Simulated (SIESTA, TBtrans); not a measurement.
# Green-function transport: point contact of two Au(111) tips, apexes (Au and Au) 2.8 Å apart as built, 3 x 3 cell, first of a series

The experiment to be met: in break junctions of the monovalent metals, Au among them, the last plateau before tunnelling lies close to 1 G0 and is taken as a one-atom contact (Quantum properties of atomic-sized conductors (review, 2002), arXiv cond-mat/0208239). Aim: the trend of the conductance over a series that starts from point contact of two Au(111) tips, apexes (Au and Au) 2.8 Å apart as built, 3 x 3 cell. The current runs along the third cell vector; the first and last atoms are layers of the leads.

Calculated with SIESTA 5.4.2 and TBtrans 5.4.2; PBEsol, numerical atomic orbitals (SZP), PseudoDojo norm-conserving files converted to PSML; Green functions with half-infinite leads, in the first sound run; inputs show where later runs differ.

This is a report of a sequence of runs, with most program output left out.

**1. The starting structure**

The cell holds 71 atoms: 71 Au. Its edges and angles: a = 8.846 Å, b = 8.846 Å, c = 26.635 Å, α = 90.0°, β = 90.0°, γ = 60.0°. Regions: left electrode layer, 27 atoms (27 Au); scattering region, 17 atoms (17 Au); right electrode layer, 27 atoms (27 Au). The structure's axis is c.

As a file:

```
Au
1.0
     8.84591    0.00000    0.00000
     4.42295    7.66078    0.00000
     0.00000    0.00000   26.63475
Au
71
Cartesian
  0.0000 0.0000 1.2038
  1.4743 2.5536 1.2038
  2.9486 5.1072 1.2038
  2.9486 0.0000 1.2038
  4.4230 2.5536 1.2038
  5.8973 5.1072 1.2038
  5.8973 0.0000 1.2038
  7.3716 2.5536 1.2038
  8.8459 5.1072 1.2038
  1.4743 0.8512 3.6113
  2.9486 3.4048 3.6113
  4.4230 5.9584 3.6113
  4.4230 0.8512 3.6113
  5.8973 3.4048 3.6113
  7.3716 5.9584 3.6113
  7.3716 0.8512 3.6113
  8.8459 3.4048 3.6113
  10.3202 5.9584 3.6113
  2.9486 1.7024 6.0189
  4.4230 4.2560 6.0189
  5.8973 6.8096 6.0189
  5.8973 1.7024 6.0189
  7.3716 4.2560 6.0189
  8.8459 6.8096 6.0189
  8.8459 1.7024 6.0189
  10.3202 4.2560 6.0189
  11.7945 6.8096 6.0189
  5.8973 5.1072 8.4264
  4.4230 2.5536 8.4264
  7.3716 2.5536 8.4264
  5.8973 3.4048 10.7136
  5.8973 3.4048 13.5136
  5.8973 5.1072 15.8008
  4.4230 2.5536 15.8008
  7.3716 2.5536 15.8008
  2.9486 1.7024 18.2083
  4.4230 4.2560 18.2083
  5.8973 6.8096 18.2083
  5.8973 1.7024 18.2083
  7.3716 4.2560 18.2083
  8.8459 6.8096 18.2083
  8.8459 1.7024 18.2083
  10.3202 4.2560 18.2083
  11.7945 6.8096 18.2083
  0.0000 0.0000 20.6159
  1.4743 2.5536 20.6159
  2.9486 5.1072 20.6159
  2.9486 0.0000 20.6159
  4.4230 2.5536 20.6159
  5.8973 5.1072 20.6159
  5.8973 0.0000 20.6159
  7.3716 2.5536 20.6159
  8.8459 5.1072 20.6159
  1.4743 0.8512 23.0234
  2.9486 3.4048 23.0234
  4.4230 5.9584 23.0234
  4.4230 0.8512 23.0234
  5.8973 3.4048 23.0234
  7.3716 5.9584 23.0234
  7.3716 0.8512 23.0234
  8.8459 3.4048 23.0234
  10.3202 5.9584 23.0234
  2.9486 1.7024 25.4310
  4.4230 4.2560 25.4310
  5.8973 6.8096 25.4310
  5.8973 1.7024 25.4310
  7.3716 4.2560 25.4310
  8.8459 6.8096 25.4310
  8.8459 1.7024 25.4310
  10.3202 4.2560 25.4310
  11.7945 6.8096 25.4310
```

**2. One principal layer of the lead**

First the electrode alone: a periodic run of one principal layer, saved for the self-energies. Its Fermi level is the reference for all that follows.

Input file ELEC.fdf:

```
SystemLabel ELEC
NumberOfAtoms 27
NumberOfSpecies 1
%block ChemicalSpeciesLabel
  1 79 Au
%endblock ChemicalSpeciesLabel
LatticeConstant 1.0 Ang
%block LatticeVectors
  8.845906 0.000000 0.000000
  4.422953 7.660779 0.000000
  0.000000 0.000000 7.222652
%endblock LatticeVectors
AtomicCoordinatesFormat Ang
%block AtomicCoordinatesAndAtomicSpecies
  0.000000 0.000000 1.203775 1
  1.474318 2.553593 1.203775 1
  2.948635 5.107186 1.203775 1
  2.948635 0.000000 1.203775 1
  4.422953 2.553593 1.203775 1
  5.897271 5.107186 1.203775 1
  5.897271 0.000000 1.203775 1
  7.371588 2.553593 1.203775 1
  8.845906 5.107186 1.203775 1
  1.474318 0.851198 3.611326 1
  2.948635 3.404791 3.611326 1
  4.422953 5.958384 3.611326 1
  4.422953 0.851198 3.611326 1
  5.897271 3.404791 3.611326 1
  7.371588 5.958384 3.611326 1
  7.371588 0.851198 3.611326 1
  8.845906 3.404791 3.611326 1
  10.320223 5.958384 3.611326 1
  2.948635 1.702395 6.018877 1
  4.422953 4.255988 6.018877 1
  5.897271 6.809581 6.018877 1
  5.897271 1.702395 6.018877 1
  7.371588 4.255988 6.018877 1
  8.845906 6.809581 6.018877 1
  8.845906 1.702395 6.018877 1
  10.320223 4.255988 6.018877 1
  11.794541 6.809581 6.018877 1
%endblock AtomicCoordinatesAndAtomicSpecies
XC.Functional GGA
XC.Authors PBEsol
PAO.BasisSize SZP
PAO.EnergyShift 0.01 Ry
PAO.SplitNorm 0.15
Mesh.Cutoff 300 Ry
ElectronicTemperature 300 K
Spin non-polarized
MaxSCFIterations 200
SCF.MustConverge true
SCF.DM.Tolerance 0.0001
SCF.H.Tolerance 0.001 eV
SCF.Mixer.Method Pulay
SCF.Mixer.Weight 0.05
SCF.Mixer.History 10
WriteMullikenPop 1
%block kgrid.MonkhorstPack
  4 0 0 0.0
  0 4 0 0.0
  0 0 14 0.0
%endblock kgrid.MonkhorstPack
Diag.ParallelOverK true
TS.HS.Save true
TS.DE.Save true
```

The run is started by

```sh
$ OMP_NUM_THREADS=1 mpirun -n 4 siesta ELEC.fdf > s0.lead.out
```

Run time: 60 s. Hardware: 4 MPI ranks of Arm Neoverse V1, shared host; peak memory 0.86 GiB.

Numbers from this step:

```
free energy                                    : -108264.1517 eV
Fermi energy                                   : -1.715 eV
orbitals                                       : 351
largest coupling past the next principal layer : 0 eV
```

SIESTA lists orbital radii in bohr. The longest on the lead's atoms, 6.08 bohr, is 3.22 Å, so two such orbitals overlap up to 6.44 Å; the nearest atoms of layers two apart are 9.78 Å apart. The projectors of the pseudopotentials let the Hamiltonian reach a little farther than the overlap.

The open system couples each principal layer to its neighbours alone. The stored Hamiltonian has no element past the next layer.

**3. The junction at zero bias, case apex distance 2.8 Å**

This step: PBEsol, numerical atomic orbitals (SZP), PseudoDojo norm-conserving files converted to PSML; periodic run of the junction (SIESTA 5.4.2).

The junction runs as a periodic cell, and its Hamiltonian is saved for the transmission.

Input file DEV.fdf:

```
SystemLabel DEV
NumberOfAtoms 71
NumberOfSpecies 1
%block ChemicalSpeciesLabel
  1 79 Au
%endblock ChemicalSpeciesLabel
LatticeConstant 1.0 Ang
%block LatticeVectors
  8.845906 0.000000 0.000000
  4.422953 7.660779 0.000000
  0.000000 0.000000 26.634751
%endblock LatticeVectors
AtomicCoordinatesFormat Ang
%block AtomicCoordinatesAndAtomicSpecies
  0.000000 0.000000 1.203775 1
  1.474318 2.553593 1.203775 1
  2.948635 5.107186 1.203775 1
  2.948635 0.000000 1.203775 1
  4.422953 2.553593 1.203775 1
  5.897271 5.107186 1.203775 1
  5.897271 0.000000 1.203775 1
  7.371588 2.553593 1.203775 1
  8.845906 5.107186 1.203775 1
  1.474318 0.851198 3.611326 1
  2.948635 3.404791 3.611326 1
  4.422953 5.958384 3.611326 1
  4.422953 0.851198 3.611326 1
  5.897271 3.404791 3.611326 1
  7.371588 5.958384 3.611326 1
  7.371588 0.851198 3.611326 1
  8.845906 3.404791 3.611326 1
  10.320223 5.958384 3.611326 1
  2.948635 1.702395 6.018877 1
  4.422953 4.255988 6.018877 1
  5.897271 6.809581 6.018877 1
  5.897271 1.702395 6.018877 1
  7.371588 4.255988 6.018877 1
  8.845906 6.809581 6.018877 1
  8.845906 1.702395 6.018877 1
  10.320223 4.255988 6.018877 1
  11.794541 6.809581 6.018877 1
  5.897271 5.107186 8.426427 1
  4.422953 2.553593 8.426427 1
  7.371588 2.553593 8.426427 1
  5.897271 3.404791 10.713600 1
  5.897271 3.404791 13.513600 1
  5.897271 5.107186 15.800773 1
  4.422953 2.553593 15.800773 1
  7.371588 2.553593 15.800773 1
  2.948635 1.702395 18.208324 1
  4.422953 4.255988 18.208324 1
  5.897271 6.809581 18.208324 1
  5.897271 1.702395 18.208324 1
  7.371588 4.255988 18.208324 1
  8.845906 6.809581 18.208324 1
  8.845906 1.702395 18.208324 1
  10.320223 4.255988 18.208324 1
  11.794541 6.809581 18.208324 1
  0.000000 0.000000 20.615875 1
  1.474318 2.553593 20.615875 1
  2.948635 5.107186 20.615875 1
  2.948635 0.000000 20.615875 1
  4.422953 2.553593 20.615875 1
  5.897271 5.107186 20.615875 1
  5.897271 0.000000 20.615875 1
  7.371588 2.553593 20.615875 1
  8.845906 5.107186 20.615875 1
  1.474318 0.851198 23.023425 1
  2.948635 3.404791 23.023425 1
  4.422953 5.958384 23.023425 1
  4.422953 0.851198 23.023425 1
  5.897271 3.404791 23.023425 1
  7.371588 5.958384 23.023425 1
  7.371588 0.851198 23.023425 1
  8.845906 3.404791 23.023425 1
  10.320223 5.958384 23.023425 1
  2.948635 1.702395 25.430976 1
  4.422953 4.255988 25.430976 1
  5.897271 6.809581 25.430976 1
  5.897271 1.702395 25.430976 1
  7.371588 4.255988 25.430976 1
  8.845906 6.809581 25.430976 1
  8.845906 1.702395 25.430976 1
  10.320223 4.255988 25.430976 1
  11.794541 6.809581 25.430976 1
%endblock AtomicCoordinatesAndAtomicSpecies
XC.Functional GGA
XC.Authors PBEsol
PAO.BasisSize SZP
PAO.EnergyShift 0.01 Ry
PAO.SplitNorm 0.15
Mesh.Cutoff 300 Ry
ElectronicTemperature 300 K
Spin non-polarized
MaxSCFIterations 200
SCF.MustConverge true
SCF.DM.Tolerance 0.0001
SCF.H.Tolerance 0.001 eV
SCF.Mixer.Method Pulay
SCF.Mixer.Weight 0.05
SCF.Mixer.History 10
WriteMullikenPop 1
%block kgrid.MonkhorstPack
  4 0 0 0.0
  0 4 0 0.0
  0 0 2 0.0
%endblock kgrid.MonkhorstPack
%block TS.Elecs
  Left
  Right
%endblock TS.Elecs
%block TS.Elec.Left
  HS ELEC.TSHS
  chemical-potential Left
  semi-inf-direction -A3
  electrode-position 1
  bulk false
  Eta 0.0001 eV
  Out-of-core true
  tbt.Out-of-core false
%endblock TS.Elec.Left
%block TS.Elec.Right
  HS ELEC.TSHS
  chemical-potential Right
  semi-inf-direction +A3
  electrode-position end -1
  bulk false
  Eta 0.0001 eV
  Out-of-core true
  tbt.Out-of-core false
%endblock TS.Elec.Right
%block TS.ChemPots
  Left
  Right
%endblock TS.ChemPots
%block TS.ChemPot.Left
  mu V/2
  contour.eq
    begin
      C-Left
      T-Left
    end
%endblock TS.ChemPot.Left
%block TS.Contour.C-Left
  part circle
  from -130.0 eV + V/2 to -10 kT + V/2
  points 40
  method g-legendre
%endblock TS.Contour.C-Left
%block TS.Contour.T-Left
  part tail
  from prev to inf
  points 10
  method g-fermi
%endblock TS.Contour.T-Left
%block TS.ChemPot.Right
  mu -V/2
  contour.eq
    begin
      C-Right
      T-Right
    end
%endblock TS.ChemPot.Right
%block TS.Contour.C-Right
  part circle
  from -130.0 eV - V/2 to -10 kT - V/2
  points 40
  method g-legendre
%endblock TS.Contour.C-Right
%block TS.Contour.T-Right
  part tail
  from prev to inf
  points 10
  method g-fermi
%endblock TS.Contour.T-Right
TS.Elecs.Neglect.Principal true
TS.Contours.Eq.Pole 2.5 eV
%block TS.Contours.nEq
  neq
%endblock TS.Contours.nEq
%block TS.Contour.nEq.neq
  part line
  from -|V|/2 - 5 kT to |V|/2 + 5 kT
  delta 0.02 eV
  method mid-rule
%endblock TS.Contour.nEq.neq
SaveElectrostaticPotential true
DM.UseSaveDM true
SolutionMethod diagon
TS.HS.Save true
```

The run is started by

```sh
$ OMP_NUM_THREADS=1 mpirun -n 4 siesta DEV.fdf > s0.scf0.out
```

It took 9.3 min on 4 MPI ranks; peak memory 1.2 GiB.

This step gave:

```yaml
free_energy: -284670.5336 eV
fermi_energy: -2.335 eV
orbitals: 923
```

This run is periodic; the leads' self-energies come in only at the next step. The largest force on an atom between the electrode layers is 2.5 eV/Å, so this geometry lies well off its minimum at this level.

**4. Transmission at zero bias, case apex distance 2.8 Å**

This step: PBEsol, numerical atomic orbitals (SZP), PseudoDojo norm-conserving files converted to PSML; Hamiltonian of the periodic cell between leads' self-energies (TBtrans 5.4.2).

T(E) comes from the Green function of the saved Hamiltonian with both leads attached, energy by energy.

Input file TBT.fdf:

```
TS.Voltage 0 eV
TBT.HS DEV.TSHS
%block TBT.k
  4 0 0 0.0
  0 4 0 0.0
  0 0 1 0.0
%endblock TBT.k
%block TBT.Contour.line
  from -1.02 eV to 1.02 eV
  delta 0.04 eV
  method mid-rule
%endblock TBT.Contour.line
TBT.T.Bulk true
TBT.DOS.Gf true
TBT.T.Eig 3
TBT.Elecs.Eta 0.0001 eV
%include DEV.fdf
```

The run is started by

```sh
$ OMP_NUM_THREADS=1 mpirun -n 4 tbtrans TBT.fdf > s0.tbt0.out
```

The job ended after 9.4 min (4 MPI ranks; peak memory 0.39 GiB).

Numbers from this step:

```
transmission at the Fermi level : 0.9432
open channels of the lead       : 7.685
conductance                     : 0.9373 G₀
thermopower                     : 2.440 μV/K
```

One spin. Transmission against energy, zero at the Fermi level:

energy (eV), transmission and a bar from the least value:
```
   -1.000       0.78 ##
   -0.920       0.80 #####
   -0.880       0.82 ######
   -0.800       0.84 ########
   -0.720       0.84 ########
   -0.640       0.84 ########
   -0.600       0.85 #########
   -0.520       0.87 ###########
   -0.440       0.90 ##############
   -0.360       0.97 #####################
   -0.320       0.95 ###################
   -0.240       0.95 ###################
   -0.160       0.95 ###################
   -0.120       0.95 ###################
   -0.040       0.95 ###################
    0.000       0.94 ##################
    0.040       0.93 #################
    0.120       0.79 ####
    0.160       0.96 ####################
    0.240       0.79 ####
    0.320       0.75 
    0.360       0.75 
    0.440       0.77 #
    0.520       0.79 ####
    0.600       0.82 ######
    0.640       0.84 ########
    0.720       0.88 ############
    0.800       0.93 #################
    0.880       0.98 ######################
    0.920       1.01 #########################
    1.000       1.06 ##############################
```

At the mean Fermi level; k in fractions of b1, b2. Transmission by k:

| k1 | k2 | weight | t |
| --- | --- | --- | --- |
| -0.25 | -1.09e-17 | 0.125 | 0.9511 |
| 0 | 0 | 0.0625 | 0.1841 |
| 0.5 | 2.17e-17 | 0.0625 | 1.023 |
| -0.25 | 0.25 | 0.125 | 1.022 |
| 0 | 0.25 | 0.125 | 0.9511 |
| 0.25 | 0.25 | 0.125 | 0.9511 |
| 0.5 | 0.25 | 0.125 | 1.022 |
| -0.25 | 0.5 | 0.125 | 1.022 |
| 0 | 0.5 | 0.0625 | 1.023 |
| 0.5 | 0.5 | 0.0625 | 1.023 |

One spin. The open channels of the lead by energy, zero at the Fermi level:

energy (eV), open channels of the lead and a bar from the least value:
```
   -1.000       5.69 
   -0.920       5.69 
   -0.800       5.69 
   -0.720       5.81 ##
   -0.600       5.81 ##
   -0.520       5.81 ##
   -0.440       6.56 #############
   -0.320       7.31 ########################
   -0.240       7.68 ##############################
   -0.160       7.68 ##############################
   -0.040       7.68 ##############################
    0.000       7.69 ##############################
    0.040       7.69 ##############################
    0.160       7.31 ########################
    0.240       7.31 ########################
    0.320       7.31 ########################
    0.440       7.31 ########################
    0.520       7.31 ########################
    0.600       7.31 ########################
    0.720       7.31 ########################
    0.800       7.31 ########################
    0.920       7.31 ########################
    1.000       7.31 ########################
```

The eigenchannel transmission by energy, zero at the Fermi level:

| energy (eV) | channel 1 | channel 2 | channel 3 |
| --- | --- | --- | --- |
| -1.000 | 0.771 | 0.00240 | 0.00143 |
| -0.960 | 0.786 | 0.00237 | 0.00150 |
| -0.880 | 0.812 | 0.00241 | 0.00170 |
| -0.840 | 0.824 | 0.00249 | 0.00183 |
| -0.800 | 0.834 | 0.00261 | 0.00198 |
| -0.720 | 0.830 | 0.00295 | 0.00233 |
| -0.680 | 0.824 | 0.00320 | 0.00254 |
| -0.640 | 0.830 | 0.00348 | 0.00277 |
| -0.560 | 0.849 | 0.00412 | 0.00331 |
| -0.520 | 0.860 | 0.00449 | 0.00361 |
| -0.440 | 0.892 | 0.00544 | 0.00434 |
| -0.400 | 0.925 | 0.00600 | 0.00478 |
| -0.360 | 0.954 | 0.00663 | 0.00524 |
| -0.280 | 0.931 | 0.00800 | 0.00628 |
| -0.240 | 0.930 | 0.00874 | 0.00688 |
| -0.200 | 0.931 | 0.00950 | 0.00753 |
| -0.120 | 0.931 | 0.0112 | 0.00902 |
| -0.080 | 0.929 | 0.0121 | 0.00987 |
| -0.040 | 0.925 | 0.0132 | 0.0108 |
| 0.000 | 0.917 | 0.0143 | 0.0118 |
| 0.040 | 0.904 | 0.0155 | 0.0129 |
| 0.080 | 0.877 | 0.0167 | 0.0141 |
| 0.120 | 0.757 | 0.0179 | 0.0153 |
| 0.200 | 0.851 | 0.0197 | 0.0122 |
| 0.240 | 0.759 | 0.0213 | 0.0126 |
| 0.280 | 0.725 | 0.0230 | 0.0135 |
| 0.360 | 0.710 | 0.0269 | 0.0160 |
| 0.400 | 0.711 | 0.0291 | 0.0173 |
| 0.440 | 0.715 | 0.0315 | 0.0187 |
| 0.520 | 0.730 | 0.0365 | 0.0219 |
| 0.560 | 0.740 | 0.0392 | 0.0237 |
| 0.640 | 0.765 | 0.0451 | 0.0274 |
| 0.680 | 0.779 | 0.0485 | 0.0292 |
| 0.720 | 0.795 | 0.0521 | 0.0310 |
| 0.800 | 0.832 | 0.0601 | 0.0346 |
| 0.840 | 0.852 | 0.0645 | 0.0364 |
| 0.880 | 0.873 | 0.0689 | 0.0382 |
| 0.960 | 0.916 | 0.0783 | 0.0419 |
| 1.000 | 0.937 | 0.0832 | 0.0435 |

The conductance is 0.937 G0. The largest eigenchannels at the Fermi level pass 0.92, 0.014 and 0.012 (means over the transverse mesh). By hand: With G0 = 2e²/h = 77.48 µS, G = 0.937 × 77.48 µS = 72.6 µS, a resistance of 13.8 kΩ a cell.

**5. The junction at zero bias, case apex distance 2.95 Å**

This step: PBEsol, numerical atomic orbitals (SZP), PseudoDojo norm-conserving files converted to PSML; periodic run of the junction (SIESTA 5.4.2).

Changed here: apex distance 2.95 Å.

Changes to DEV.fdf since step 3:

```diff
@@ -10,3 +10,3 @@
   4.422953 7.660779 0.000000
-  0.000000 0.000000 26.634751
+  0.000000 0.000000 26.784751
 %endblock LatticeVectors
@@ -45,42 +45,42 @@
   5.897271 3.404791 10.713600 1
-  5.897271 3.404791 13.513600 1
-  5.897271 5.107186 15.800773 1
-  4.422953 2.553593 15.800773 1
-  7.371588 2.553593 15.800773 1
-  2.948635 1.702395 18.208324 1
-  4.422953 4.255988 18.208324 1
-  5.897271 6.809581 18.208324 1
-  5.897271 1.702395 18.208324 1
-  7.371588 4.255988 18.208324 1
-  8.845906 6.809581 18.208324 1
-  8.845906 1.702395 18.208324 1
-  10.320223 4.255988 18.208324 1
-  11.794541 6.809581 18.208324 1
-  0.000000 0.000000 20.615875 1
-  1.474318 2.553593 20.615875 1
-  2.948635 5.107186 20.615875 1
-  2.948635 0.000000 20.615875 1
-  4.422953 2.553593 20.615875 1
-  5.897271 5.107186 20.615875 1
-  5.897271 0.000000 20.615875 1
-  7.371588 2.553593 20.615875 1
-  8.845906 5.107186 20.615875 1
-  1.474318 0.851198 23.023425 1
-  2.948635 3.404791 23.023425 1
-  4.422953 5.958384 23.023425 1
-  4.422953 0.851198 23.023425 1
-  5.897271 3.404791 23.023425 1
-  7.371588 5.958384 23.023425 1
-  7.371588 0.851198 23.023425 1
-  8.845906 3.404791 23.023425 1
-  10.320223 5.958384 23.023425 1
-  2.948635 1.702395 25.430976 1
-  4.422953 4.255988 25.430976 1
-  5.897271 6.809581 25.430976 1
-  5.897271 1.702395 25.430976 1
-  7.371588 4.255988 25.430976 1
-  8.845906 6.809581 25.430976 1
-  8.845906 1.702395 25.430976 1
-  10.320223 4.255988 25.430976 1
-  11.794541 6.809581 25.430976 1
+  5.897271 3.404791 13.663600 1
+  5.897271 5.107186 15.950773 1
+  4.422953 2.553593 15.950773 1
+  7.371588 2.553593 15.950773 1
+  2.948635 1.702395 18.358324 1
+  4.422953 4.255988 18.358324 1
+  5.897271 6.809581 18.358324 1
+  5.897271 1.702395 18.358324 1
+  7.371588 4.255988 18.358324 1
+  8.845906 6.809581 18.358324 1
+  8.845906 1.702395 18.358324 1
+  10.320223 4.255988 18.358324 1
+  11.794541 6.809581 18.358324 1
+  0.000000 0.000000 20.765875 1
+  1.474318 2.553593 20.765875 1
+  2.948635 5.107186 20.765875 1
+  2.948635 0.000000 20.765875 1
+  4.422953 2.553593 20.765875 1
+  5.897271 5.107186 20.765875 1
+  5.897271 0.000000 20.765875 1
+  7.371588 2.553593 20.765875 1
+  8.845906 5.107186 20.765875 1
+  1.474318 0.851198 23.173425 1
+  2.948635 3.404791 23.173425 1
+  4.422953 5.958384 23.173425 1
+  4.422953 0.851198 23.173425 1
+  5.897271 3.404791 23.173425 1
+  7.371588 5.958384 23.173425 1
+  7.371588 0.851198 23.173425 1
+  8.845906 3.404791 23.173425 1
+  10.320223 5.958384 23.173425 1
+  2.948635 1.702395 25.580976 1
+  4.422953 4.255988 25.580976 1
+  5.897271 6.809581 25.580976 1
+  5.897271 1.702395 25.580976 1
+  7.371588 4.255988 25.580976 1
+  8.845906 6.809581 25.580976 1
+  8.845906 1.702395 25.580976 1
+  10.320223 4.255988 25.580976 1
+  11.794541 6.809581 25.580976 1
 %endblock AtomicCoordinatesAndAtomicSpecies
```

The run is started by

```sh
$ OMP_NUM_THREADS=1 mpirun -n 4 siesta DEV.fdf > s1.scf0.out
```

Elapsed: 10 min, on 4 MPI ranks; peak memory 1.2 GiB.

The largest force on an atom between the electrode layers is 2.5 eV/Å, so this geometry lies well off its minimum at this level.

**6. T(E) at 0 V, case apex distance 2.95 Å**

This step: PBEsol, numerical atomic orbitals (SZP), PseudoDojo norm-conserving files converted to PSML; Hamiltonian of the periodic cell between leads' self-energies (TBtrans 5.4.2).

TBT.fdf is that of step 4.

The run is started by

```sh
$ OMP_NUM_THREADS=1 mpirun -n 4 tbtrans TBT.fdf > s1.tbt0.out
```

The job ended after 9.6 min (4 MPI ranks; peak memory 0.39 GiB).

One spin. Transmission against energy, zero at the Fermi level:

| energy (eV) | transmission |
| --- | --- |
| -1.000 | 0.663 |
| -0.920 | 0.697 |
| -0.880 | 0.714 |
| -0.800 | 0.747 |
| -0.720 | 0.758 |
| -0.640 | 0.757 |
| -0.600 | 0.769 |
| -0.520 | 0.800 |
| -0.440 | 0.851 |
| -0.360 | 0.899 |
| -0.320 | 0.892 |
| -0.240 | 0.905 |
| -0.160 | 0.924 |
| -0.120 | 0.931 |
| -0.040 | 0.939 |
| 0.000 | 0.939 |
| 0.040 | 0.935 |
| 0.120 | 0.813 |
| 0.160 | 0.962 |
| 0.240 | 0.744 |
| 0.320 | 0.718 |
| 0.360 | 0.720 |
| 0.440 | 0.733 |
| 0.520 | 0.755 |
| 0.600 | 0.782 |
| 0.640 | 0.799 |
| 0.720 | 0.836 |
| 0.800 | 0.881 |
| 0.880 | 0.932 |
| 0.920 | 0.960 |
| 1.000 | 1.02 |

The conductance is 0.934 G0, within 0.5 % of that of the case apex distance 2.8 Å. The largest eigenchannels at the Fermi level pass 0.92 and 0.0097 (means over the transverse mesh).

[end of part 1 of 3]

[Logs are printed without paths, hosts, clocks, repeated set-up lines and the standing remarks that a program may print on its own settings, such as how far it seeks lower states.]

[Hosts, paths, dates, database ids (printed as entryN), source tags and the programs' standing remarks are cut or masked in the printed files.]
